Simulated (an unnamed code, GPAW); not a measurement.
# Polarisability and absorbance of two-dimensional ZrF (model structure)

Aim: how much light one layer of ZrF (model structure) absorbs, and at which energies. The structure is a model built here, which may or may not match a known phase. The cell is first relaxed with the unnamed code.

Method: DFT, RPBE, plane-wave PAW (GPAW data sets), scalar-relativistic, RPA, optical limit, in GPAW 26.7.0.

This is a report of a sequence of runs, with most program output left out.

**1. The starting structure**

The cell holds 4 atoms: 2 Zr and 2 F. Cell: a = 2.911 Å, b = 2.911 Å, c = 35.563 Å, α = 90.0°, β = 90.0°, γ = 60.0°. All Cl replaced by F in a single layer of ZrCl. Vacuum lies along c. The height across the vacuum is the one that the program set for its solve, not the one typed.

**2. Relaxation**

The structure was built or cut out here, so it is relaxed before any spectrum is computed.

This step: DFT, RPBE, plane-wave PAW, default files, scalar-relativistic, relaxation (unnamed code).

The input, input.yaml:

```yaml
crystal:
  lattice:
    - [2.9114259908, -2.9e-09, 0.0]
    - [1.4557129979, 2.5213688678, 0.0]
    - [0.0, 0.0, 22.888944]
  atoms:
    - { symbol: Zr, position: [0.3333333333, 0.3333333333, 0.53885009] }
    - { symbol: Zr, position: [0.6666666667, 0.6666666667, 0.46114991] }
    - { symbol: F, position: [0.0, 0.0, 0.37151623] }
    - { symbol: F, position: [0.0, 0.0, 0.62848377] }
  periodic: [true, true, false]
kpoints:
  mp_grid: { grid: [9, 9, 1] }
scf:
  occupations: { method: fermi_dirac, width: 0.05 }
hamiltonian:
  xc: rpbe
output:
  forces: true
  stress: true
relax:
  f_tol: 0.02
  max_steps: 50
  cell: {}
```

Command:

```sh
> dft run input.yaml --threads 1 --pin off --max-ram 4096MiB --backend cpu --events-out ev --progress --plain --runs-dir out
```

The job ended after 81 s (1 thread of Arm Neoverse V1, shared host; peak memory 0.51 GiB).

With the open boundary the program solves in a cell lengthened to 35.6 Å along the normal; volumes below are of that cell.

Step by step:

```
step  energy less that of the first step (eV)  largest force component (eV/Å)  volume (Å³)
   1                                   0.0000                         15.2612       261.06
   2                                  -5.1176                          7.0780       264.42
   3                                  -7.2163                          1.3426       275.23
   4                                  -7.8725                          0.1065       298.16
   5                                  -8.0635                          0.1176       320.17
   6                                  -8.0682                          0.1385       323.04
   7                                  -8.0711                          0.0291       324.31
   8                                  -8.0710                          0.0007       324.57
  9*                                  -8.2343                          0.0112       324.57
  10                                  -8.2623                          0.1878       335.74
  11                                  -8.2637                          0.0328       337.47
  12                                  -8.2637                          0.0044       337.43
 13*                                  -8.2708                          0.0029       337.43
  14                                  -8.2707                          0.0006       337.72
 15*                                  -8.2708                          0.0006       337.72
```

Relaxation steps marked * repeat the geometry before them on a plane-wave basis chosen anew for their cell, so energy and pressure can jump there.

Forces are held to the 12 operations that the run works with; a distortion that breaks them can't arise in this run.

```
cell as run  before  after   change
      a (Å)   2.911  3.311  +13.7 %
      b (Å)   2.911  3.311  +13.7 %
```

The atoms that moved most (Å, along periodic axes as changes of fractional coordinates times the final cell, across vacuum about the mean position):

```
atom     dx     dy      dz  length
  F3  0.000  0.000   0.440   0.440
  F4  0.000  0.000  -0.440   0.440
 Zr2  0.000  0.000  -0.304   0.304
 Zr1  0.000  0.000   0.304   0.304
```

Final coordinates:

```
Zr F
1.0
     3.31140    0.00000    0.00000
     1.65570    2.86776    0.00000
     0.00000    0.00000   35.56343
Zr F
2 2
Direct
  0.33333 0.33333 0.35534
  0.66667 0.66667 0.28827
  0.00000 0.00000 0.25148
  0.00000 0.00000 0.39213
```

The relaxation ends with a largest force component of 6.0e-4 eV/Å.

**3. Ground state**

The self-consistent density comes first; it also tells whether there is a gap, which decides the occupations and the need for a Drude term.

This step: DFT, RPBE, plane-wave PAW (GPAW data sets), scalar-relativistic, ground state (GPAW 26.7.0).

The cell differs from the one that the last finished run ended in (c 35.563 → 22.889 Å).

The input, gs.py:

```python
from ase import Atoms
from ase.dft.bandgap import bandgap
from gpaw import GPAW, PW, FermiDirac

atoms = Atoms(['Zr', 'Zr', 'F', 'F'],
              cell=[[3.311399390343, -0.000000003295, 0.000000000000],
                    [1.655699698025, 2.867755992465, 0.000000000000],
                    [0.000000000000, 0.000000000000, 22.888944000000]],
              scaled_positions=[[0.333333333333, 0.333333333333, 0.552110918500],
                                [0.666666666667, 0.666666666667, 0.447889081500],
                                [0.000000000000, 1.000000000000, 0.390731353800],
                                [1.000000000000, 0.000000000000, 0.609268646200]],
              pbc=[True, True, False])
atoms.calc = GPAW(mode=PW(450), xc='RPBE', kpts={'size': (8, 8, 1), 'gamma': True},
                  occupations=FermiDirac(0.05), maxiter=150, txt='gs.txt')
print('energy (eV)', atoms.get_potential_energy())
print('Fermi level (eV)', atoms.calc.get_fermi_level())
print('valence electrons', atoms.calc.get_number_of_electrons())
print('gap (eV)', bandgap(atoms.calc, output=None)[0])
print('direct gap (eV)', bandgap(atoms.calc, direct=True, output=None)[0])
atoms.calc.write('gs.gpw')
```

Command:

```sh
> OMP_NUM_THREADS=1 python gs.py
```

Numbers from this step:

```
energy       : -25.44 eV
Fermi energy : 0.2597 eV
electrons    : 38
```

There are states at the Fermi level within the smearing, so the occupations stay smeared and the carriers get a Drude term.

**4. Bands for the response**

At the fixed density, many empty bands are solved on the mesh of the response, since the spectrum sums over them.

This step: DFT, RPBE, plane-wave PAW (GPAW data sets), scalar-relativistic, bands at fixed density (GPAW 26.7.0).

The input, nscf.py:

```python
from ase.dft.bandgap import bandgap
from gpaw import GPAW, FermiDirac

calc = GPAW('gs.gpw').fixed_density(kpts={'size': (30, 30, 1), 'gamma': True}, nbands=66, convergence={'bands': 60},
                                    occupations=FermiDirac(0.05), txt='nscf.txt')
print('gap (eV)', bandgap(calc, output=None)[0])
print('direct gap (eV)', bandgap(calc, direct=True, output=None)[0])
print('top band over the Fermi level (eV)', min(calc.get_eigenvalues(kpt=k)[59] for k in range(len(calc.get_ibz_k_points()))) - calc.get_fermi_level())
calc.write('full.gpw', mode='all')
```

Command:

```sh
> OMP_NUM_THREADS=1 python nscf.py
```

**5. Dielectric function, RPA**

Transitions between filled and empty bands, summed over the zone, give the optical response, so mesh, band count and broadening shape it.

The induced potential is part of this response.

This step: DFT, RPBE, plane-wave PAW (GPAW data sets), scalar-relativistic, RPA, optical limit (GPAW 26.7.0).

The input, df.py:

```python
from gpaw.response.df import DielectricFunction

df = DielectricFunction('full.gpw', frequencies={'type': 'nonlinear', 'domega0': 0.03, 'omega2': 8},
                        ecut=30,
                        eta=0.1,
                        nbands=60,
                        truncation='2D',
                        rate=0.05,
                        txt='df.txt')
for direction in ['x', 'z']:
    df.get_polarizability(xc='RPA', direction=direction, filename=f'df_{direction}.csv')
```

Command:

```sh
> OMP_NUM_THREADS=1 python df.py
```

Read-outs, printed or worked out from the files:

- strongest absorbance peak: 3.259 eV
- peak absorbance: 19.62 %

Some rows of df_x.csv (energy; Re and Im without local fields; Re and Im with them):

```text
0.000000, 446.537489, 0.000000, 446.290577, 0.000000
0.460735, 5.622738, 8.021967, 5.432037, 7.861221
0.943989, 4.507684, 6.347781, 4.464874, 6.194650
1.451455, 3.984900, 5.110972, 3.969850, 5.003799
1.984998, 3.477700, 4.011093, 3.369077, 3.948116
2.546682, 3.931160, 4.907281, 4.168145, 4.580352
3.138794, 2.934148, 11.044993, 3.961345, 10.360184
3.763875, -2.293356, 4.122636, -2.312449, 3.987424
4.424758, -0.988119, 2.483638, -0.968565, 2.526840
5.124608, 0.560355, 2.802832, 0.456808, 2.777720
5.866977, -1.226319, 2.160823, -1.249065, 2.290220
6.655862, -0.239179, 1.518558, -0.275313, 1.576464
7.495775, -0.146890, 0.936012, -0.360101, 0.917627
8.391833, -0.161743, 1.083652, -0.199098, 1.031326
9.349861, 0.084709, 1.156742, 0.067435, 1.140752
10.376517, -0.419773, 1.829514, -0.446718, 1.819427
11.479449, -0.920395, 1.300672, -0.923085, 1.295434
12.667487, -0.717261, 0.526920, -0.761438, 0.529171
13.950874, -0.482955, 0.433601, -0.532515, 0.442058
15.341572, -0.272036, 0.337514, -0.330245, 0.330813
```

The absorbance of the free sheet, E ∥ x has structure finer than the step of the table below, so its rows give means over 0.5 eV, whole bins alone (the curve runs from 0.305 to 16.5 eV). Peaks (eV: height): 3.26: 19.6, 5.32: 11.1, 6.76: 7.23, 10.45: 10.8.

Absorbance of the free sheet, E ∥ x against photon energy; means over each step:

photon energy (eV), absorbance of the free sheet, E ∥ x (%) and a bar from the least value:
```
      1.0        3.6 #
      1.5        4.5 ####
      2.0        5.0 #####
      2.5        6.8 ##########
      3.0       13.6 ##############################
      3.5       13.1 #############################
      4.0        7.7 #############
      4.5        6.6 ##########
      5.0        7.4 ############
      5.5        9.5 ##################
      6.0        6.9 ###########
      6.5        5.2 ######
      7.0        5.8 ########
      7.5        4.6 ####
      8.0        5.4 #######
      8.5        5.2 ######
      9.0        6.6 ##########
      9.5        7.1 ###########
     10.0       10.1 ####################
     10.5       10.3 #####################
     11.0        8.6 ################
     11.5        8.4 ###############
     12.0        6.4 #########
     12.5        4.6 ####
     13.0        4.2 ###
     13.5        3.9 ##
     14.0        3.6 #
     14.5        3.2 
     15.0        3.1 
     15.5        3.4 #
     16.0        4.0 ##
```

The Im polarisability per area has structure finer than the step of the table below, so its rows give means over 0.5 eV, whole bins alone (the curve runs from 0.305 to 16.5 eV). Peaks (eV: height): E ∥ x 3.26: 11.9, 5.32: 3.68; E ∥ z 13.17: 0.377.

Table of Im polarisability per area by photon energy; means over each step:

```
photon energy (eV)  E ∥ x (Å)  E ∥ z (Å)
               1.0       5.95     6.7e-4
               1.5       5.00    0.00178
               2.0       4.15    0.00412
               2.5       4.57    0.00693
               3.0       8.28    0.00868
               3.5       7.00     0.0120
               4.0       3.29     0.0186
               4.5       2.49     0.0270
               5.0       2.50     0.0216
               5.5       3.02     0.0327
               6.0       1.97     0.0371
               6.5       1.32     0.0483
               7.0       1.39     0.0709
               7.5       1.02     0.0690
               8.0       1.12     0.0928
               8.5       1.01     0.0738
               9.0       1.24     0.0779
               9.5       1.26      0.112
              10.0       1.78      0.149
              10.5       1.73      0.178
              11.0       1.34      0.170
              11.5       1.26      0.166
              12.0      0.895      0.208
              12.5      0.605      0.281
              13.0      0.528      0.344
              13.5      0.467      0.317
              14.0      0.423      0.282
              14.5      0.355      0.305
              15.0      0.339      0.370
              15.5      0.353      0.373
              16.0      0.407      0.392
```

Re polarisability per area against photon energy:

```
photon energy (eV)  E ∥ x (Å)  E ∥ z (Å)
                 1       4.29      0.389
                 2       3.43      0.395
                 3       4.71      0.405
                 4      -1.81      0.422
                 5      0.147      0.424
                 6      -1.41      0.434
                 7     -0.807      0.447
                 8     -0.313      0.468
                 9    -0.0539      0.493
                10    -0.0109      0.523
                11     -0.743      0.480
                12      -1.02      0.561
                13     -0.686      0.522
                14     -0.538      0.467
                15     -0.377      0.516
                16     -0.289      0.490
```

**6. Results**

* strongest absorbance peak: 3.26 eV
* peak absorbance: 19.6 %

**Reading.** At this level (RPBE, RPA) the ZrF sheet is metallic or nearly so and absorbs 5.6 % of green light at normal incidence. In the base run the highest peak of the absorbance, the carriers’ rise at the lowest energies apart, is 19.6 % of normally incident light, at 3.26 eV (E ∥ x, up to 17 eV). The carriers' damping of 0.05 eV is typed, not computed; it shapes the response at the lowest energies. The run has no spin polarisation; magnetic order or correlation, untested here, could change the spectrum. The sum runs over mesh points, so small or evenly spaced maxima can still be ripples of the mesh. The curves end at 17 eV, about where the summed bands run out. GPAW gives the polarisability directly, with the Coulomb interaction cut off across the sheet. In this version of GPAW the matrix elements of the optical limit are incomplete, which can lower ε − 1 by up to a tenth where first-row anions or d states rule, and shift it by more in d metals. GPAW's carrier term has the form −ωp²/(ω + i·rate)², which damps like twice the rate and fails at low energy, so the curves leave the lowest energies out.

[Machine, clock and banner lines and Python warnings are left out of the logs.]

[Logs are printed without paths, hosts, clocks, repeated set-up lines and the standing remarks that a program may print on its own settings, such as how far it seeks lower states.]

[Hosts, paths, dates, database ids (printed as entryN), source tags and the programs' standing remarks are cut or masked in the printed files.]
